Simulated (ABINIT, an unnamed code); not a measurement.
Planning a run of ABINIT 10.8.3 on LiH2N (P-42_1m). The input:

```
acell 3*1.0 Angstrom
rprim 
  3.549629640000 0.000000000000 0.000000000000
  0.000000000000 3.549629640000 0.000000000000
  0.000000000000 0.000000000000 4.747717750000
ntypat 3
znucl 3 1 7
natom 8
typat 1 1 2 2 2 2 3 3
xred 
  0.500000000000 0.500000000000 0.000000000000
  0.000000000000 0.000000000000 0.000000000000
  0.155680380000 0.655680380000 0.640877360000
  0.344319620000 0.155680380000 0.359122640000
  0.844319620000 0.344319620000 0.640877360000
  0.655680380000 0.844319620000 0.359122640000
  0.000000000000 0.500000000000 0.780522380000
  0.500000000000 0.000000000000 0.219477620000
pp_dirpath "pseudos"
pseudos "Li.upf, H.upf, N.upf"
ecut 36
ngkpt 4 4 2
nshiftk 1
shiftk 0 0 0
kptopt 1
chksymbreak 0
istwfk *1
occopt 1
irdwfk 1
optdriver 3
nband 107
ecuteps 6.5
inclvkb 2
awtr 1
symchi 1
indata_prefix "in"
outdata_prefix "out"
tmpdata_prefix "tmp"
```

```sh
OMP_NUM_THREADS=1 mpirun -n 4 abinit run.abi > log
```

**Question.** How long will it take on 4 MPI ranks of Intel Xeon Platinum 8259CL at 2.50GHz (Skylake/Cascade Lake), shared host, and how much memory?

It took 86 s; on shared hardware allow 43 s to 2.9 min. Peak host memory was 1.4 GiB.

[Paths, hosts, dates, memory and timing lines, banners, echoed tables and standing remarks are left out of the program output.]

[Logs are printed without paths, hosts, clocks, repeated set-up lines and the standing remarks that a program may print on its own settings, such as how far it seeks lower states.]

[Runs of the session that timed out or met a known fault of the program may be left out.]

[Hosts, paths, dates, database ids (printed as entryN), source tags and the programs' standing remarks are cut or masked in the printed files.]

[G0W0 gaps are taken among the corrected bands and points alone; a level outside them can change the order at an edge.]

[Where the unnamed code stands beside ABINIT at settings called matched, ABINIT's density can come from a denser mesh and the files from another edition; pairs whose starting gaps differed by over 0.03 eV were left out, so agreement reads better than it is.]
